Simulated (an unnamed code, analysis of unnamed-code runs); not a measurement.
**Migration in BaLiF3 (Pm-3m): H turning about F, charge +1**

Aim: the barrier of one jump in BaLiF3 (Pm-3m) at charge +1: H turning about F. The model is a cell of 80 host atoms with 1 H put in; H is the atom that moves.

Program: the unnamed code. Level of theory: plane-wave PAW DFT, PBEsol; nudged elastic band between two relaxed defect structures at fixed charge in a uniform background. Results are calculated unless marked as measured.

Report form: the programs' logs are mostly left out.

### 1. Set-up

The cell holds 81 atoms: 16 Ba, 16 Li, 48 F and 1 H. Cell: a = 11.197 Å, b = 11.197 Å, c = 11.197 Å, α = 60.0°, β = 60.0°, γ = 60.0°. It derives from BaLiF3 (space group Pm-3m). Nearest the centre at fractional (0.413, 0.293, 0.793): H81 at 0.49 Å, F55 at 0.84 Å, Li14 at 1.38 Å, F40 at 2.11 Å, F8 at 2.11 Å, Ba12 at 2.41 Å, F77 at 2.68 Å, F49 at 2.68 Å. The cell carries charge +1.

The cell's shortest repeat is 11.2 Å.

### 2. Relaxation of the start point, charge +1

A barrier is counted from a minimum, so both ends are relaxed first. Small random displacements break the symmetry of the ideal sites, so that the defect can distort if it gains by it. The charge of +1 is set by the electron count, and a uniform background keeps the cell neutral.

qp1_c80k1s.start/input.yaml

```yaml
crystal:
  lattice:
    - [0.0, 7.91722014, 7.91722014]
    - [7.91722014, 0.0, 7.91722014]
    - [7.91722014, 7.91722014, 0.0]
  atoms:
    - { symbol: Ba, position: [0.0, 0.0, 0.0] }
    - { symbol: Ba, position: [0.25, 0.25, 0.25] }
    - { symbol: Li, position: [0.125, 0.125, 0.125] }
    - { symbol: Li, position: [0.375, 0.375, 0.375] }
    - { symbol: F, position: [0.0, 0.25, 0.25] }
    - { symbol: F, position: [0.25, 0.0, 0.0] }
    - { symbol: F, position: [0.0, 0.0, 0.25] }
    - { symbol: F, position: [0.25, 0.25, 0.0] }
[... 69 atom lines left out ...]
    - { symbol: F, position: [0.75, 0.75, 0.5] }
    - { symbol: F, position: [0.5, 0.75, 0.5] }
    - { symbol: F, position: [0.75, 0.5, 0.75] }
    - { symbol: H, position: [0.413131, 0.25, 0.836869] }
total_charge: 1
basis:
  ecutwfc: 420
  xc_grid: 2
hamiltonian:
  xc: pbesol
kpoints:
  mp_grid: { grid: [1, 1, 1], shift: [0.25, 0.25, 0.25] }
scf:
  occupations: { method: fixed }
  max_iter: 100
output:
  forces: true
relax:
  f_tol: 0.02
  max_steps: 70
  random_displacement: { amplitude: 0.03, seed: 1422 }
```

Run with:

```
dft run input.yaml --threads 32 --pin off --max-ram 84787MiB --backend cuda --events-out ev --progress --plain --runs-dir out --max-vram 78GiB
```

Run time: 5.8 s. Hardware: 1 × NVIDIA GB200 with 32 threads of Arm Neoverse V2, shared host; peak memory 1.4 GiB.

Relaxation path:

```csv
step,energy less that of the first step (eV),largest force component (eV/Å)
1,0.0000,3.2813
2,-1.4054,1.9916
3,-1.9968,1.1656
4,-2.2192,0.4343
5,-2.2942,0.5047
6,-2.3491,0.0478
7,-2.3516,0.0232
8,-2.3517,0.0030
```

The atoms that moved most (Å, from the sites as typed, ahead of the random displacement, the mean shift of all atoms taken out):

```csv
atom,dx,dy,dz,length
H81,0.248,-0.003,-0.344,0.424
Li14,0.253,0.000,0.260,0.363
F8,-0.228,-0.003,0.150,0.273
F55,0.141,-0.002,-0.214,0.256
Ba12,-0.104,-0.184,-0.097,0.233
Ba41,-0.103,0.182,-0.096,0.230
F5,-0.054,0.000,0.079,0.096
Li53,-0.073,0.000,-0.043,0.084
```

Neighbours of H81 at the end:

```csv
atom,distance (Å)
F55,1.140
F8,1.141
Li14,1.830
F40,2.459
F49,2.461
Ba12,2.616
Ba41,2.618
F57,3.073
F6,3.079
```

Among the atoms that came to bonding distance: F8–H81 1.14 Å (from 1.83).

Read from the output:

* free energy: -135641.5811 eV
* r.m.s. move of the farther half of the atoms: 0.02673 Å
* largest move from the ideal geometry of this structure, a common shift of the far atoms taken out: 0.4273 Å

The relaxation gained 2.352 eV and ended with a largest force component of 0.0030 eV/Å.

### 3. Relaxation of the end point, charge +1

The end point is relaxed in the same cell and settings, so that the two energies compare. Atoms more than 3.2 Å from the middle of the hop start where the first relaxation left them, the nearer ones on or close to their ideal places, with small random displacements.

qp1_c80k1s.end/input.yaml

```yaml
crystal:
  lattice:
    - [0.0, 7.91722014, 7.91722014]
    - [7.91722014, 0.0, 7.91722014]
    - [7.91722014, 7.91722014, 0.0]
  atoms:
    - { symbol: Ba, position: [-0.00122555, -0.00171871, 0.00214061] }
    - { symbol: Ba, position: [0.25123673, 0.2503031, 0.25321173] }
[... 5 atom lines left out ...]
    - { symbol: F, position: [0.25, 0.25, 0.0] }
[... 3 atom lines left out ...]
    - { symbol: Ba, position: [0.25, 0.25, 0.75] }
[... 1 atom line left out ...]
    - { symbol: Li, position: [0.375, 0.375, 0.875] }
[... 25 atom lines left out ...]
    - { symbol: F, position: [0.25, 0.5, 0.75] }
    - { symbol: Ba, position: [0.5, 0.0, 0.0] }
[... 7 atom lines left out ...]
    - { symbol: F, position: [0.5, 0.25, 0.0] }
[... 3 atom lines left out ...]
    - { symbol: Li, position: [0.625, 0.125, 0.625] }
[... 1 atom line left out ...]
    - { symbol: F, position: [0.5, 0.25, 0.75] }
[... 3 atom lines left out ...]
    - { symbol: F, position: [0.5, 0.25, 0.5] }
[... 11 atom lines left out ...]
    - { symbol: Ba, position: [0.5, 0.5, 0.5] }
[... 5 atom lines left out ...]
    - { symbol: F, position: [0.5, 0.5, 0.75] }
[... 3 atom lines left out ...]
    - { symbol: H, position: [0.413131, 0.336869, 0.75] }
total_charge: 1
basis:
  ecutwfc: 420
  xc_grid: 2
hamiltonian:
  xc: pbesol
kpoints:
  mp_grid: { grid: [1, 1, 1], shift: [0.25, 0.25, 0.25] }
scf:
  occupations: { method: fixed }
  max_iter: 100
output:
  forces: true
relax:
  f_tol: 0.02
  max_steps: 70
  random_displacement: { amplitude: 0.01, seed: 1422 }
```

Run time: 4.6 s. Hardware: 1 × NVIDIA GB200 with 32 threads; peak memory 1.4 GiB.

Relaxation path:

```csv
step,energy less that of the first step (eV),largest force component (eV/Å)
1,0.0000,3.2217
2,-1.2119,1.9394
3,-1.7275,1.4160
4,-1.8195,2.2097
5,-2.0490,0.3237
6,-2.0899,0.0269
7,-2.0906,0.0046
```

The atoms that moved most (Å, from the sites as typed, ahead of the random displacement):

```csv
atom,dx,dy,dz,length
H81,0.248,-0.341,0.000,0.422
Li14,0.257,0.259,0.003,0.365
F40,-0.230,0.150,0.000,0.274
F55,0.141,-0.211,0.000,0.254
Ba71,-0.100,-0.097,0.185,0.232
Ba12,-0.102,-0.099,-0.181,0.230
F35,-0.061,0.101,-0.004,0.118
F5,0.053,0.009,-0.095,0.109
```

Neighbours of H81 at the end:

```csv
atom,distance (Å)
F55,1.140
F40,1.142
Li14,1.831
F8,2.458
F77,2.460
Ba12,2.615
Ba71,2.618
F59,3.069
F36,3.084
```

Among the atoms that came to bonding distance: F40–H81 1.14 Å (from 1.83).

This step gave:

| Property | Result |
| --- | --- |
| free energy | -135641.5810 eV |
| r.m.s. move of the farther half of the atoms | 0.03016 Å |
| largest move from the ideal geometry of this structure, a common shift of the far atoms taken out | 0.4219 Å |

The relaxation gained 2.091 eV and ended with a largest force component of 0.0046 eV/Å. The end lies within 1 meV of the start.

### 4. Nudged elastic band, charge +1

3 movable images are laid between the ends on a pair-potential path, which keeps atoms from colliding in the first guess. Each image feels the true force across the path and a spring force along it. The highest image is set to climb to the top of the path.

This step: plane-wave PAW DFT, PBEsol; nudged elastic band between two relaxed defect structures at fixed charge in a uniform background.

qp1_c80k1s.neb/input.yaml

```yaml
crystal:
  lattice:
    - [0.0, 7.91722014, 7.91722014]
    - [7.91722014, 0.0, 7.91722014]
    - [7.91722014, 7.91722014, 0.0]
  atoms:
    - { symbol: Ba, position: [-0.0009498, -0.00219071, 0.00168262] }
    - { symbol: Ba, position: [0.25151248, 0.2498311, 0.25275374] }
    - { symbol: Li, position: [0.12379165, 0.11770798, 0.12574601] }
    - { symbol: Li, position: [0.37620961, 0.37571793, 0.37350162] }
    - { symbol: F, position: [0.00812151, 0.2516319, 0.24134891] }
    - { symbol: F, position: [0.25057314, -0.00099248, -0.0007594] }
    - { symbol: F, position: [-0.00040346, 0.00039463, 0.2500111] }
    - { symbol: F, position: [0.27342926, 0.24532196, -0.02422288] }
    - { symbol: F, position: [0.00574834, 0.25004854, -0.0039129] }
    - { symbol: F, position: [0.25338657, 0.00266166, 0.24382327] }
    - { symbol: Ba, position: [-0.00019921, -7.066e-05, 0.498966] }
    - { symbol: Ba, position: [0.23856452, 0.24901388, 0.73768823] }
    - { symbol: Li, position: [0.12232077, 0.12406273, 0.62146268] }
    - { symbol: Li, position: [0.37516876, 0.40744017, 0.87437909] }
    - { symbol: F, position: [-0.00284416, 0.25056602, 0.74724677] }
    - { symbol: F, position: [0.24909183, 0.00074057, 0.4980221] }
    - { symbol: F, position: [-0.00117603, 0.00079869, 0.74830691] }
    - { symbol: F, position: [0.24814929, 0.25051177, 0.49626892] }
    - { symbol: F, position: [-0.00108632, 0.24903047, 0.4980514] }
    - { symbol: F, position: [0.24816716, 0.00124971, 0.74731057] }
    - { symbol: Ba, position: [-0.00330631, 0.5045422, -0.00185228] }
    - { symbol: Ba, position: [0.24785598, 0.74903439, 0.2504693] }
    - { symbol: Li, position: [0.12522323, 0.62600922, 0.12430254] }
    - { symbol: Li, position: [0.3741583, 0.8759018, 0.37517001] }
    - { symbol: F, position: [0.00022873, 0.75074631, 0.24926028] }
    - { symbol: F, position: [0.246104, 0.50181308, 0.00354704] }
    - { symbol: F, position: [-0.00046763, 0.50126136, 0.25000477] }
    - { symbol: F, position: [0.25054534, 0.75048708, -0.00110907] }
    - { symbol: F, position: [-2.052e-05, 0.75159035, -0.00130703] }
    - { symbol: F, position: [0.25083913, 0.5008336, 0.24958611] }
    - { symbol: Ba, position: [-0.00255225, 0.5036137, 0.49660056] }
    - { symbol: Ba, position: [0.24813977, 0.7563617, 0.74727172] }
    - { symbol: Li, position: [0.12557901, 0.62522242, 0.62471624] }
    - { symbol: Li, position: [0.37522755, 0.87578863, 0.8743757] }
    - { symbol: F, position: [-0.0012576, 0.75188946, 0.7482351] }
    - { symbol: F, position: [0.24974632, 0.49953685, 0.5001524] }
    - { symbol: F, position: [0.00096345, 0.49959276, 0.7489576] }
    - { symbol: F, position: [0.24914005, 0.75185083, 0.49779161] }
    - { symbol: F, position: [-0.00015773, 0.75001899, 0.49900685] }
    - { symbol: F, position: [0.25275836, 0.50185627, 0.75183237] }
    - { symbol: Ba, position: [0.51170084, -0.02401991, 0.01084327] }
    - { symbol: Ba, position: [0.75058044, 0.2491418, 0.24973345] }
    - { symbol: Li, position: [0.62486511, 0.12581497, 0.12399989] }
    - { symbol: Li, position: [0.87519165, 0.37531152, 0.37433265] }
    - { symbol: F, position: [0.50115339, 0.24932267, 0.25076359] }
    - { symbol: F, position: [0.74946906, -0.00037637, 9.51e-06] }
    - { symbol: F, position: [0.50080851, -0.00031357, 0.24867412] }
    - { symbol: F, position: [0.75169787, 0.24925558, 0.00024175] }
    - { symbol: F, position: [0.49770308, 0.25652753, -0.00321206] }
    - { symbol: F, position: [0.75053798, -0.00051635, 0.24969011] }
    - { symbol: Ba, position: [0.50253603, -0.0021728, 0.49818881] }
    - { symbol: Ba, position: [0.75363027, 0.2498411, 0.75064769] }
    - { symbol: Li, position: [0.62660056, 0.11774928, 0.6229338] }
    - { symbol: Li, position: [0.87436657, 0.37572187, 0.87535588] }
    - { symbol: F, position: [0.4771592, 0.24554358, 0.77205413] }
    - { symbol: F, position: [0.75073597, 0.00029151, 0.49886023] }
    - { symbol: F, position: [0.49991382, -0.00079815, 0.74990873] }
    - { symbol: F, position: [0.74235771, 0.25153515, 0.50709376] }
    - { symbol: F, position: [0.49696511, 0.25004203, 0.50483569] }
    - { symbol: F, position: [0.7447486, 0.00262689, 0.75248929] }
    - { symbol: Ba, position: [0.50229563, 0.50221082, 0.00143824] }
    - { symbol: Ba, position: [0.75292176, 0.74814303, 0.25206456] }
    - { symbol: Li, position: [0.62800866, 0.61840349, 0.12714757] }
    - { symbol: Li, position: [0.87519908, 0.87563787, 0.37435724] }
    - { symbol: F, position: [0.50205838, 0.74554761, 0.25231521] }
    - { symbol: F, position: [0.75153711, 0.49819726, 0.000533] }
    - { symbol: F, position: [0.50133331, 0.49825575, 0.25074135] }
    - { symbol: F, position: [0.75319896, 0.74551661, 0.00114222] }
    - { symbol: F, position: [0.50223791, 0.74693578, 0.00139209] }
    - { symbol: F, position: [0.75144277, 0.49660211, 0.25057331] }
    - { symbol: Ba, position: [0.49901079, 0.50455475, 0.4958246] }
    - { symbol: Ba, position: [0.75132472, 0.74905066, 0.74699962] }
    - { symbol: Li, position: [0.62513165, 0.62602411, 0.6243951] }
    - { symbol: Li, position: [0.87603003, 0.87589523, 0.87330595] }
    - { symbol: F, position: [0.49988224, 0.75065792, 0.7495667] }
    - { symbol: F, position: [0.75071927, 0.50116302, 0.4988096] }
    - { symbol: F, position: [0.50420779, 0.50202642, 0.74546149] }
    - { symbol: F, position: [0.75020009, 0.75065823, 0.49927871] }
    - { symbol: F, position: [0.4995281, 0.75159365, 0.49914234] }
    - { symbol: F, position: [0.75044225, 0.50083611, 0.74998749] }
    - { symbol: H, position: [0.37531257, 0.24420499, 0.87386072] }
total_charge: 1
basis:
  ecutwfc: 420
  xc_grid: 2
hamiltonian:
  xc: pbesol
kpoints:
  mp_grid: { grid: [1, 1, 1], shift: [0.25, 0.25, 0.25] }
scf:
  occupations: { method: fixed }
  max_iter: 100
output:
  forces: true
neb:
  images: 3
  f_tol: 0.04
  climbing: true
  initial_path: idpp
  max_iterations: 45
  order_check: false
  final_atoms:
    - { symbol: Ba, position: [-0.00279804, -0.00321644, 0.00364567] }
    - { symbol: Ba, position: [0.24789375, 0.24741502, 0.25639315] }
[... 5 atom lines left out ...]
    - { symbol: F, position: [0.25263209, 0.25201865, 0.00181218] }
[... 3 atom lines left out ...]
    - { symbol: Ba, position: [0.23836862, 0.23790103, 0.74891564] }
[... 1 atom line left out ...]
    - { symbol: Li, position: [0.37492015, 0.37457062, 0.90759376] }
[... 25 atom lines left out ...]
    - { symbol: F, position: [0.27355337, 0.47554285, 0.74511964] }
    - { symbol: Ba, position: [0.49879715, -0.00402987, 0.00455486] }
[... 7 atom lines left out ...]
    - { symbol: F, position: [0.50384329, 0.24579708, 0.00227389] }
[... 3 atom lines left out ...]
    - { symbol: Li, position: [0.6263731, 0.12308515, 0.61780939] }
[... 1 atom line left out ...]
    - { symbol: F, position: [0.47730165, 0.27177849, 0.74576954] }
[... 3 atom lines left out ...]
    - { symbol: F, position: [0.4995179, 0.25016655, 0.49937714] }
[... 11 atom lines left out ...]
    - { symbol: Ba, position: [0.51143005, 0.51096586, 0.47606486] }
[... 5 atom lines left out ...]
    - { symbol: F, position: [0.49742178, 0.49689811, 0.75655699] }
[... 3 atom lines left out ...]
    - { symbol: H, position: [0.37550384, 0.37353118, 0.74429619] }
```

The job ended after 11 s (1 × NVIDIA GB200 with 32 threads; peak memory 2.1 GiB; 40 s of CPU time).

The path, image by image:

```csv
image,path (Å),energy (eV),"H81: x, y, z (Å)"
0,0.000,0.0000,"8.852, 9.890, 4.905"
1,0.478,0.1385,"8.773, 9.673, 5.151"
2,0.955,0.4408,"8.763, 9.387, 5.428"
3,1.430,0.1409,"8.774, 9.111, 5.712"
4,1.904,0.0000,"8.850, 8.866, 5.930"
```

Read from the output:

* free energy: -135641.1402 eV
* barrier forward: 0.4408 eV
* barrier backward: 0.4408 eV
* end less start: 3.37e-5 eV
* hop length: 1.449 Å

Track of the atom that was set to move:

```csv
image,x (Å),y (Å),z (Å),nearest neighbour,distance (Å)
0,8.852,9.89,4.905,F,1.14
1,8.773,9.673,5.151,F,1.067
2,8.763,9.387,5.428,F,1.004
3,8.774,9.111,5.712,F,1.066
4,8.85,8.866,5.93,F,1.14
```

The band met its tolerance of 0.04 eV/Å after 8 iterations, with image 2 on top (the start counts as 0). H81, which moves farthest between the ends, has 2 F at 1.14 Å nearest at the start and 1 F at 1.00 Å at the top.

### 5. What came out

```
barrier forward                         : 0.44 eV
barrier backward                        : 0.44 eV
end less start                          : 0.00 eV
hop length                              : 1.45 Å
band iterations, as the log counts them : 8
```

**Reading.** The top of the band lies 0.44 eV above the start and 0.44 eV above the end, which are alike in energy and neighbours. For hydrogen, zero-point energy and tunnelling change the rate much, so no rate follows from this barrier alone. At the top H81 stands 1.00 Å from its nearest F, 0.14 Å closer than at the start. The order of the top as a saddle was not checked for all atoms, so a bent path could be lower. No image-charge correction is applied; it largely cancels along a path if the charge stays localised alike. Limits: one k-point off the zone centre stands for the whole zone; spin–orbit coupling, which can matter with heavy atoms, is left out.

[Logs are printed without paths, hosts, clocks, repeated set-up lines and the standing remarks that a program may print on its own settings, such as how far it seeks lower states.]

[Hosts, paths, dates, database ids (printed as entryN), source tags and the programs' standing remarks are cut or masked in the printed files.]
